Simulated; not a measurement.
## GaAs (F-43m): modes against biaxial strain in the (111) plane

Aim: how do the optical modes of GaAs (F-43m) shift and split under this strain?

Main program and level: unnamed code; DFT PBE, scalar-relativistic, plane waves, PAW; PAW set soft_1.

## 1. Starting point

Symmetry: F-43m, No. 216, cubic system. The conventional cell has a = 5.654 Å, b = 5.654 Å, c = 5.654 Å, α = 90.00°, β = 90.00°, γ = 90.00°. Ga has 4 As at 2.45 Å nearest. As has 4 Ga at 2.45 Å nearest. Farther neighbours are not listed.

## 2. Bringing the structure to rest

The cell and atoms are relaxed, since residual forces and stress would shift the frequencies.

The input, input.yaml:

```yaml
crystal:
  lattice:
    - [0.0, 2.82685, 2.82685]
    - [2.82685, 0.0, 2.82685]
    - [2.82685, 2.82685, 0.0]
  atoms:
    - { symbol: Ga, position: [0.0, 0.0, 0.0] }
    - { symbol: As, position: [0.75, 0.75, 0.75] }
kpoints:
  mp_grid: { grid: [12, 12, 12] }
hamiltonian:
  xc: pbe
  pseudopotentials: { kind: paw, paw: { folder: soft_1 } }
scf:
  occupations: { method: gaussian, width: 0.02 }
output:
  forces: true
  stress: true
  eigenvalues: true
  write_density: true
  write_potential: true
  elf: true
  volumetric_format: npy
relax:
  adjacent_minimum: "off"
  f_tol: 0.005
  max_steps: 80
  cell: { stress_tol: 0.05 }
```

The run is started by

```sh
dft run input.yaml --threads 4 --pin off --max-ram 10240MiB --backend cpu --events-out ev --progress --plain --runs-dir out
```

Numbers of over 12 decimals in the logs are rounded to 6 here.

Output:

```text
Engine: dft, aarch64-unknown-linux-gnu
Pseudopotentials: kind: paw
Pseudopotential: Ga, paw, valence charge 13, recommended cutoff 420 eV (normal), soft_1/Ga.paw
Pseudopotential: As, paw, valence charge 15, recommended cutoff 420 eV (normal), soft_1/As.paw
Functional definition: PBE
  parameter kappa = 0.804
  parameter beta = 0.066725
  exchange = pbe_x(kappa = kappa, mu = beta*pi^2/3)
  correlation = pbe_c(beta = beta)
Crystal: 2 atoms, lattice volume = 45.179 Å³
Basis set: ecut = 420 eV, 893 PW (Γ), exchange–correlation on 54×54×54 points (8 copies of the dense FFT grid, shifted against one another)
Bands: 18, of which v1, the nominal top of the filled ones, is band 14 counted from 1 (13 counted from 0)
Symmetry: 24 space group operations
Space group: F-43m (ITA 216), of the structure as read, at distance tolerance 3.6e-5 Å
k-points: 72 of 1728 (time reversal used)
Non-local potential: Ga, projectors of the file, l = 0: 2, l = 1: 2, l = 2: 3, l = 3: 1
Non-local potential: As, projectors of the file, l = 0: 2, l = 1: 2, l = 2: 3, l = 3: 1
PAW form: soft (Blöchl's): semilocal exchange-correlation on the pseudo side does not see the compensation charge
PAW one-centre angular grid: Ga, 590 points (default); XC on 64 Gauss nodes
PAW one-centre angular grid: As, 590 points (default); XC on 64 Gauss nodes
Initial density: superposition of atomic densities (chi_scale 0.1, normalization cell, long waves kept (reshape's long-wave potential 0.00 eV rms))
Initial wavefunctions: pseudopotential atomic-orbital guess
Functional: x = pbe(κ = 0.804, μ = 0.219515), c = pbe(β = 0.066725)
SCF iter   1: F=—  HF=-8639.935733 eV  |F-HF|=—  |Δ(HF+E_count)|=         —  Δρ=4.37e-2  dr2=4.80e-1  ethr=3.10e-3  ⟨swp⟩=6.0  Hψ=6211  notcnv=0
preconditioner: auto → none  [insulator: Δε(μ)=0.521 eV  Ē_g=15.729 eV  σ=0.020 eV  W_gap=1.00  n_scr=14 (ndim 8)  ℏωp=23.4 eV  f_vac=0.001  D(μ)=0.00/eV (n_scr^D=0)  ε∞_Penn≈3.2]
SCF iter   2: F=—  HF=-8639.864176 eV  |F-HF|=—  |Δ(HF+E_count)|=   7.16e-2  Δρ=1.87e-2  dr2=8.86e-2  ethr=1.72e-3  ⟨swp⟩=2.0  Hψ=2160  notcnv=0
SCF iter   3: F=—  HF=-8639.858655 eV  |F-HF|=—  |Δ(HF+E_count)|=   5.52e-3  Δρ=6.01e-3  dr2=9.40e-3  ethr=3.16e-4  ⟨swp⟩=2.1  Hψ=2252  notcnv=0
SCF iter   4: F=—  HF=-8639.850855 eV  |F-HF|=—  |Δ(HF+E_count)|=   7.80e-3  Δρ=9.09e-4  dr2=1.30e-4  ethr=3.36e-5  ⟨swp⟩=2.7  Hψ=2306  notcnv=0
SCF iter   5: F=—  HF=-8639.850944 eV  |F-HF|=—  |Δ(HF+E_count)|=   8.85e-5  Δρ=2.39e-4  dr2=1.88e-5  ethr=4.63e-7  ⟨swp⟩=2.0  Hψ=2304  notcnv=0
SCF iter   6: F=—  HF=-8639.850943 eV  |F-HF|=—  |Δ(HF+E_count)|=   4.78e-7  Δρ=6.93e-5  dr2=1.19e-6  ethr=6.73e-8  ⟨swp⟩=2.0  Hψ=2304  notcnv=0
SCF iter   7: F=-8639.850943 eV  HF=-8639.850943 eV  |F-HF|=2.23e-8  |Δ(HF+E_count)|=   1.64e-7  Δρ=1.07e-5  dr2=3.55e-8  ethr=3.57e-10  ⟨swp⟩=9.8  Hψ=11335  notcnv=0
SCF 1 converged in 7 iterations: F = -8639.850943 eV  dr2 = 3.55e-8
  Residual-converged pass: ⟨swp⟩=1.0  Hψ=1585  notcnv=0  max |occ|·‖R‖ = 7.1e-9 eV (tolerance 1.0e-8 eV)  dr2=3.55e-8  dr2_onsite=7.65e-8  max |Δocc| = 1.7e-83
  greatest PAW one-centre occupation: 0.999 electrons in one spin orbital (limit 2), on the As atom at site 1 (counted from 0), in its partial waves of l = 2
relax step   1: F+E_penalty+E_count = -8639.85094345 eV  Δ(F+E_penalty+E_count) = +0.000e0 eV  max|allowed force component| = 2.638e-18 eV/Å  Δτ_max = 0.0000 Å  P = +3.313 GPa  Ω = 45.179 Å³  (7 SCF iters, dr2 threshold 1.00e-7 eV, accepted)
Crystal: 2 atoms, lattice volume = 46.959 Å³
Basis set: ecut = 420 eV, 941 PW (Γ), exchange–correlation on 54×54×54 points (8 copies of the dense FFT grid, shifted against one another)
Initial density: handed on by an earlier stage of this run
Initial wavefunctions: those handed on with the density
iter 1 solved again at ethr=4.81e-6 eV; its pass at ethr=3.10e-3 eV (dr2=1.35e-3 eV) is discarded
SCF iter   1: F=—  HF=-8639.871805 eV  |F-HF|=—  |Δ(HF+E_count)|=         —  Δρ=1.65e-3  dr2=1.33e-3  ethr=4.81e-6  ⟨swp⟩=2.0  Hψ=8826  notcnv=0
preconditioner: auto → none  [insulator: Δε(μ)=0.236 eV  Ē_g=15.274 eV  σ=0.020 eV  W_gap=1.00  n_scr=14 (ndim 8)  ℏωp=23.0 eV  f_vac=0.101  D(μ)=0.00/eV (n_scr^D=0)  ε∞_Penn≈3.3]
SCF iter   2: F=—  HF=-8639.871809 eV  |F-HF|=—  |Δ(HF+E_count)|=   3.51e-6  Δρ=7.07e-4  dr2=2.27e-4  ethr=4.73e-6  ⟨swp⟩=2.0  Hψ=1944  notcnv=0
SCF iter   3: F=—  HF=-8639.871882 eV  |F-HF|=—  |Δ(HF+E_count)|=   7.28e-5  Δρ=2.23e-4  dr2=1.43e-5  ethr=8.12e-7  ⟨swp⟩=2.3  Hψ=2287  notcnv=0
SCF iter   4: F=—  HF=-8639.871868 eV  |F-HF|=—  |Δ(HF+E_count)|=   1.35e-5  Δρ=5.43e-5  dr2=9.56e-7  ethr=5.10e-8  ⟨swp⟩=2.0  Hψ=2304  notcnv=0
SCF iter   5: F=-8639.871869 eV  HF=-8639.871869 eV  |F-HF|=1.47e-7  |Δ(HF+E_count)|=   1.09e-6  Δρ=1.85e-5  dr2=1.89e-7  ethr=7.14e-10  ⟨swp⟩=10.8  Hψ=12175  notcnv=0
SCF 2 converged in 5 iterations: F = -8639.871869 eV  dr2 = 1.89e-7
  Residual-converged pass: ⟨swp⟩=1.0  Hψ=1588  notcnv=0  max |occ|·‖R‖ = 7.0e-9 eV (tolerance 1.0e-8 eV)  dr2=1.89e-7  dr2_onsite=1.91e-7  max |Δocc| = 4.3e-26
relax step   2: F+E_penalty+E_count = -8639.87186905 eV  Δ(F+E_penalty+E_count) = -2.093e-2 eV  max|allowed force component| = 4.536e-18 eV/Å  Δτ_max = 0.0000 Å  P = +0.617 GPa  Ω = 46.959 Å³  energy of the carried Pulay correction = -3.656e-4 eV  (5 SCF iters, dr2 threshold 2.00e-7 eV, accepted)
Crystal: 2 atoms, lattice volume = 47.386 Å³
iter 1 solved again at ethr=2.53e-7 eV; its pass at ethr=3.10e-3 eV (dr2=7.08e-5 eV) is discarded
SCF iter   1: F=—  HF=-8639.872669 eV  |F-HF|=—  |Δ(HF+E_count)|=         —  Δρ=3.91e-4  dr2=7.26e-5  ethr=2.53e-7  ⟨swp⟩=3.3  Hψ=8569  notcnv=0
preconditioner: auto → none  [insulator: Δε(μ)=0.168 eV  Ē_g=15.247 eV  σ=0.020 eV  W_gap=1.00  n_scr=14 (ndim 8)  ℏωp=22.9 eV  f_vac=0.097  D(μ)=0.00/eV (n_scr^D=0)  ε∞_Penn≈3.3]
SCF iter   2: F=—  HF=-8639.872667 eV  |F-HF|=—  |Δ(HF+E_count)|=   1.79e-6  Δρ=1.64e-4  dr2=1.25e-5  ethr=2.53e-7  ⟨swp⟩=2.0  Hψ=1944  notcnv=0
SCF iter   3: F=—  HF=-8639.872672 eV  |F-HF|=—  |Δ(HF+E_count)|=   4.78e-6  Δρ=6.26e-5  dr2=1.20e-6  ethr=4.45e-8  ⟨swp⟩=2.0  Hψ=1945  notcnv=0
SCF iter   4: F=-8639.872671 eV  HF=-8639.872671 eV  |F-HF|=5.31e-8  |Δ(HF+E_count)|=   7.40e-7  Δρ=1.34e-5  dr2=5.98e-8  ethr=7.14e-10  ⟨swp⟩=11.7  Hψ=12312  notcnv=0
SCF 3 converged in 4 iterations: F = -8639.872671 eV  dr2 = 5.98e-8
relax step   3: F+E_penalty+E_count = -8639.87267127 eV  Δ(F+E_penalty+E_count) = -8.022e-4 eV  max|allowed force component| = 4.789e-18 eV/Å  Δτ_max = 0.0000 Å  P = +0.052 GPa  Ω = 47.386 Å³  energy of the carried Pulay correction = -4.512e-4 eV  (4 SCF iters, dr2 threshold 2.00e-7 eV, accepted)
[...]
relax step   4: F+E_penalty+E_count = -8639.87267006 eV  Δ(F+E_penalty+E_count) = +1.207e-6 eV  max|allowed force component| = 9.035e-18 eV/Å  Δτ_max = 0.0000 Å  P = +0.001 GPa  Ω = 47.426 Å³  energy of the carried Pulay correction = -4.592e-4 eV  (4 SCF iters, dr2 threshold 6.82e-9 eV, accepted)
Basis set: ecut = 420 eV, 941 PW (Γ), exchange–correlation on 60×60×60 points (8 copies of the dense FFT grid, shifted against one another)
Initial wavefunctions: pseudopotential atomic-orbital guess (no wavefunctions were taken with the density)
iter 1 solved again at ethr=3.91e-7 eV; its pass at ethr=3.10e-3 eV (dr2=1.10e-4 eV) is discarded
SCF iter   1: F=—  HF=-8639.871148 eV  |F-HF|=—  |Δ(HF+E_count)|=         —  Δρ=3.97e-4  dr2=2.34e-6  ethr=3.91e-7  ⟨swp⟩=3.0  Hψ=9293  notcnv=0
preconditioner: auto → none  [insulator: Δε(μ)=0.162 eV  Ē_g=15.249 eV  σ=0.020 eV  W_gap=1.00  n_scr=14 (ndim 8)  ℏωp=22.9 eV  f_vac=0.093  D(μ)=0.00/eV (n_scr^D=0)  ε∞_Penn≈3.3]
SCF iter   2: F=—  HF=-8639.872645 eV  |F-HF|=—  |Δ(HF+E_count)|=   1.50e-3  Δρ=2.02e-4  dr2=8.57e-7  ethr=8.37e-9  ⟨swp⟩=2.0  Hψ=1950  notcnv=0
SCF iter   3: F=—  HF=-8639.873107 eV  |F-HF|=—  |Δ(HF+E_count)|=   4.61e-4  Δρ=4.37e-5  dr2=1.35e-7  ethr=3.06e-9  ⟨swp⟩=2.0  Hψ=1944  notcnv=0
SCF iter   4: F=—  HF=-8639.873128 eV  |F-HF|=—  |Δ(HF+E_count)|=   2.14e-5  Δρ=8.57e-6  dr2=7.49e-9  ethr=4.84e-10  ⟨swp⟩=2.0  Hψ=1944  notcnv=0
SCF iter   5: F=—  HF=-8639.873129 eV  |F-HF|=—  |Δ(HF+E_count)|=   6.13e-7  Δρ=9.84e-7  dr2=2.31e-10  ethr=2.67e-11  ⟨swp⟩=2.0  Hψ=1944  notcnv=0
SCF iter   6: F=-8639.873129 eV  HF=-8639.873129 eV  |F-HF|=6.00e-11  |Δ(HF+E_count)|=   6.19e-9  Δρ=1.97e-7  dr2=1.50e-11  ethr=1.00e-12  ⟨swp⟩=4.0  Hψ=6113  notcnv=0
SCF 5 converged in 6 iterations: F = -8639.873129 eV  dr2 = 1.50e-11
relax step   5: F+E_penalty+E_count = -8639.87312884 eV  Δ(F+E_penalty+E_count) = -4.588e-4 eV  max|allowed force component| = 9.017e-18 eV/Å  Δτ_max = 0.0000 Å  P = +0.001 GPa  Ω = 47.426 Å³  stress off target by 8.47e-4 GPa  SCF on the basis re-selected at this cell (its energy is not comparable with the rows above)  (6 SCF iters)
basis re-selected at this cell: Δ(F+E_penalty+E_count) = -4.588e-4 eV, ΔP = -0.000 GPa vs the last step (what re-selecting the basis moved, of the pressure what is left beyond the Pulay correction that the steps carried, after the strain that the cell walked since its last selection, with what the two solves' SCF thresholds leave and, on support functions, any second-order correction that the steps lacked; it is no measure of the basis error at this ecutwfc). The dense FFT grid was sized anew with the basis: this SCF ran on 30×30×30 points, the steps before it on 27×27×27, so part of this shift can come from that change (see relax.cell in the input reference). [rest of the remark cut]
SCF converged after 6 iterations
Free energy (F): -8639.873129 eV
Harris-Foulkes:  -8639.873129 eV  (|F-HF|=6.00e-11)
Internal energy: -8639.873129 eV  (E = F + TS)
E sigma→0 (E₀):  -8639.873129 eV
Fermi energy:    7.374947 eV
--- Per-component energies (eV) ---
  E_band       = -334.453525
  E_kinetic    = 208.616799
  E_local      = -3728.551953  (includes V_loc(G=0)·N_el)
  E_nonlocal   = -486.473316
  E_hartree    = 2159.992160
  E_xc         = -133.350007
  E_vxc        = -129.210230  (∫ρ·V_xc dr)
  E_paw        = -4004.680578  (= ΣΔE_a)
  E_vpaw       = -518.818861  (= ΣTr[D̂ρ^β])
  E_aug_tail   = -0.000233  (compensation charges beyond the density's cutoff)
  E_ewald      = -2655.426001
  E_smearing   = -0.000000  (= −TS)
  E_closure    = 0.000000  (closes the sum)
  Σ components = -8639.873129   (vs F -8639.873129, Δ=0.00e0)
--- Forces (eV/Å), atoms counted from 1 ---
  atom   1  Ga    -0.00000000    -0.00000000    -0.00000000
  atom   2  As     0.00000000     0.00000000     0.00000000
  max |Σ_I F_I| component: 1.48e-17 eV/Å
--- Stress (GPa, compression-positive) ---
        0.000847       0.000000       0.000000
       -0.000000       0.000847       0.000000
        0.000000       0.000000       0.000847
  P = ⅓ Tr σ = 0.0008 GPa (0.008 kbar)
--- Band table (eV; the first three rows and the last of 72) ---
  k-point 0: bands = [... 10 lower, -5.0960, 7.2929, 7.2929, 7.2929, 7.4543, 11.0194, 11.0194, 11.0194]
  k-point 1: bands = [... 10 lower, -5.0199, 6.0126, 7.1884, 7.1884, 8.4032, 11.1447, 11.1773, 11.1773]
  k-point 2: bands = [... 10 lower, -4.7982, 4.5938, 6.9405, 6.9405, 8.7317, 11.5350, 11.5350, 11.8328]
  k-point 71: bands = [... 10 lower, -2.7578, 0.8730, 3.9856, 4.1772, 11.6894, 11.9908, 12.5541, 13.3222]
--- Relaxed structure (4 steps of the walk, 4 accepted, 1 SCFs on fresh bases) ---
  F+E_penalty+E_count = -8639.87312884 eV   max|allowed force component| = 9.017e-18 eV/Å   (the final SCF, on the basis selected at the relaxed cell)
  cell:  # Å, volume = 47.4256 Å³
    - [0, 2.872947, 2.872947]
    - [2.872947, 0, 2.872947]
    - [2.872947, 2.872947, 0]
  atoms:
    - { symbol: Ga, position: [0, 0, 0] }
    - { symbol: As, position: [0.750000, 0.750000, 0.750000] }
```

It took 9.6 s on 4 threads of Arm Neoverse V1, shared host; peak memory 0.44 GiB.

The steps of the relaxation:

```csv
step,energy less that of the first step (eV),largest force component (eV/Å),pressure (GPa),volume (Å³)
1,0.0000,0.0000,3.31,45.18
2,-0.0209,0.0000,0.62,46.96
3,-0.0217,0.0000,0.05,47.39
4,-0.0217,0.0000,0.00,47.43
5*,-0.0222,0.0000,0.00,47.43
```

Relaxation steps marked * repeat the geometry before them on a plane-wave basis chosen anew for their cell, so energy and pressure can jump there.

The run keeps the 24 symmetry operations that it works with, so distortions that break them were not tested.

| conventional cell, symmetrised | before | after | change |
| --- | --- | --- | --- |
| a (Å) | 5.654 | 5.746 | +1.6 % |
| b (Å) | 5.654 | 5.746 | +1.6 % |
| c (Å) | 5.654 | 5.746 | +1.6 % |
| volume (Å³/atom) | 22.59 | 23.71 | +5.0 % |

Final coordinates:

```cif
data_structure
_symmetry_space_group_name_H-M 'P 1'
_symmetry_Int_Tables_number 1
_cell_length_a 4.0630
_cell_length_b 4.0630
_cell_length_c 4.0630
_cell_angle_alpha 60.000
_cell_angle_beta 60.000
_cell_angle_gamma 60.000
_cell_volume 47.43
loop_
_atom_site_label
_atom_site_type_symbol
_atom_site_fract_x
_atom_site_fract_y
_atom_site_fract_z
_atom_site_occupancy
Ga1 Ga 0.00000 0.00000 0.00000 1
As2 As 0.75000 0.75000 0.75000 1
```

This step gave:

```yaml
pressure: 8.47e-4 GPa
gap_on_the_k_mesh: 0.1614 eV
volume_per_atom: 23.71 Å³
```

ELF in the ac plane of a cell with a along [110], b along [-110] and c along [001] of the cube at fractional y = 0.000, with atoms of Ga and As within 0.2 Å of it. It is the smooth field of the valence electrons, not physical close to the nuclei.

Ten even steps from '_' (0.01) to '@' (0.75), each cell a mean:
```
__..----------------..____::--==------==--::__
::::--::..____..::--::::::----::..__..::----::
------..________::----------::..______..::----
--::::____________::------::..__________..::--
....________________........______________....
______________________________________________
________........________________......________
______..--++++--..__________..::==++==::..____
____::++##%%%%##==::______..--**##%%##**--..__
__..==##%%####%%##==..____::**##%%##%%##**::__
..--**##**====**##**--....++####++--++####==..
::++%%%%==....++%%%%++::--##%%##::..::##%%**--
--++@@@@**::::**@@@@++--==##@@%%--..--%%@@##==
--==##@@%%****%%@@##==----++@@@@##**##@@@@++--
__::==%%@@%%%%@@%%==::__..--**@@@@%%@@@@**--..
..__--++########++--__..__::==**######**==::__
```
Columns run along a (8.1 Å), rows up along c (5.7 Å), edges of the conventional cell, whose origin can differ from the input's. Atoms in or near the plane, at fractional coordinates: Ga at (0.50, 0.00), Ga at (0.00, 0.00), As at (0.75, 0.25), As at (0.25, 0.25).

Electrostatic potential energy in the ac plane of a cell with a along [110], b along [-110] and c along [001] of the cube at fractional y = 0.000, with atoms of Ga and As within 0.2 Å of it. With pseudopotentials it is smooth inside the atoms' cores, unlike the true potential.

Values in eV, 9 rows by 16 columns, each cell a mean:
```
26  2  6 10 10  8  0 19 26  2  6 10 10  8  0 19
 2  5  9 11 11 10  7  3  2  5  9 11 11 10  7  3
10 10 11 11 11 11 11 10 10 10 11 11 11 11 11 10
11 11 11 11 11 11 11 11 11 11 11 11 11 11 11 11
11 11 10  8  8  9 11 11 11 11 10  8  8  9 11 11
11 10  2 -5 -4 -2  8 11 11 10  2 -5 -4 -2  8 11
 9  7 -7 18 30 -5  4  9  9  7 -7 18 30 -5  4  9
 2  2 -2 -2  2 -5  3  1  2  2 -2 -2  2 -5  3  1
35  4  4  5  4  6  0 28 35  4  4  5  4  6  0 28
```
Columns run along a (8.1 Å; values clipped at the 3rd and 97th percentile), rows up along c (5.7 Å), edges of the conventional cell, whose origin can differ from the input's. Atoms in or near the plane, at fractional coordinates: Ga at (0.50, 0.00), Ga at (0.00, 0.00), As at (0.75, 0.25), As at (0.25, 0.25).

Valence density in the ac plane of a cell with a along [110], b along [-110] and c along [001] of the cube at fractional y = 0.000, with atoms of Ga and As within 0.2 Å of it. It is the smooth field of the valence electrons, not physical close to the nuclei.

Values in e/Å³, 9 rows by 16 columns, each cell a mean:
```
11  1  0  0  0  0  0  6 11  1  0  0  0  0  0  6
 0  0  0  0  0  0  0  0  0  0  0  0  0  0  0  0
 0  0  0  0  0  0  0  0  0  0  0  0  0  0  0  0
 0  0  0  0  0  0  0  0  0  0  0  0  0  0  0  0
 0  0  0  0  0  0  0  0  0  0  0  0  0  0  0  0
 0  0  0  1  2  0  0  0  0  0  0  1  2  0  0  0
 0  0  1 14 24  2  0  0  0  0  1 14 24  2  0  0
 1  0  1  3  5  1  0  1  1  0  1  3  5  1  0  1
19  1  0  0  0  0  1 11 19  1  0  0  0  0  1 11
```
Columns run along a (8.1 Å), rows up along c (5.7 Å), edges of the conventional cell, whose origin can differ from the input's. Atoms in or near the plane, at fractional coordinates: Ga at (0.50, 0.00), Ga at (0.00, 0.00), As at (0.75, 0.25), As at (0.25, 0.25).

In this step the volume went from 22.59 to 23.71 Å³/atom.

## 3. Tight relaxation

Phonons need small forces and stress, so the relaxation is finished with tight tolerances on 12×12×12 k points.

input.yaml, the sections that differ from step 2:

```yaml
crystal:
  lattice:
    - [0.0, 2.8729471804, 2.8729471804]
    - [2.8729471804, 0.0, 2.8729471804]
    - [2.8729471804, 2.8729471804, 0.0]
  atoms:
    - { symbol: Ga, position: [0.0, 0.0, 0.0] }
    - { symbol: As, position: [0.75, 0.75, 0.75] }
output:
  forces: true
  stress: true
  eigenvalues: true
relax:
  adjacent_minimum: "off"
  f_tol: 0.001
  max_steps: 60
  cell: { stress_tol: 0.01 }
# kpoints, hamiltonian, scf: as in step 2
```

Output:

```text
[...]
Crystal: 2 atoms, lattice volume = 47.426 Å³
Basis set: ecut = 420 eV, 941 PW (Γ), exchange–correlation on 60×60×60 points (8 copies of the dense FFT grid, shifted against one another)
Bands: 18, of which v1, the nominal top of the filled ones, is band 14 counted from 1 (13 counted from 0)
Symmetry: 24 space group operations
[...]
k-points: 72 of 1728 (time reversal used)
[...]
k-point 71: bands = [... 10 lower, -2.7578, 0.8730, 3.9856, 4.1772, 11.6894, 11.9908, 12.5541, 13.3222]
--- Relaxed structure (1 steps of the walk, 1 accepted, 1 SCFs on fresh bases) ---
[...]
cell:  # Å, volume = 47.4256 Å³
    - [0.0, 2.8729471804, 2.8729471804]
    - [2.8729471804, 0.0, 2.8729471804]
    - [2.8729471804, 2.8729471804, 0.0]
  atoms:
    - { symbol: Ga, position: [0.0, 0.0, 0.0] }
    - { symbol: As, position: [0.75, 0.75, 0.75] }
[key lines of the parts left out:]
SCF converged after 6 iterations
Free energy (F): -8639.873129 eV
Fermi energy:    7.374946 eV
P = ⅓ Tr σ = 0.0009 GPa (0.009 kbar)
```

The job ended after 4.5 s (4 threads; peak memory 0.42 GiB).

Little changed from the start: no atom moved by 0.005 Å and no cell edge by 0.1 %.

This step gave:

* pressure: 8.57e-4 GPa

The forces vanish by symmetry and the pressure is 0.001 GPa, within the tolerances set. The cell now holds 23.71 Å³/atom.

[end of part 1 of 2]

[Logs are printed without paths, hosts, clocks, repeated set-up lines and the standing remarks that a program may print on its own settings, such as how far it seeks lower states.]

[Hosts, paths, dates, database ids (printed as entryN), source tags and the programs' standing remarks are cut or masked in the printed files.]
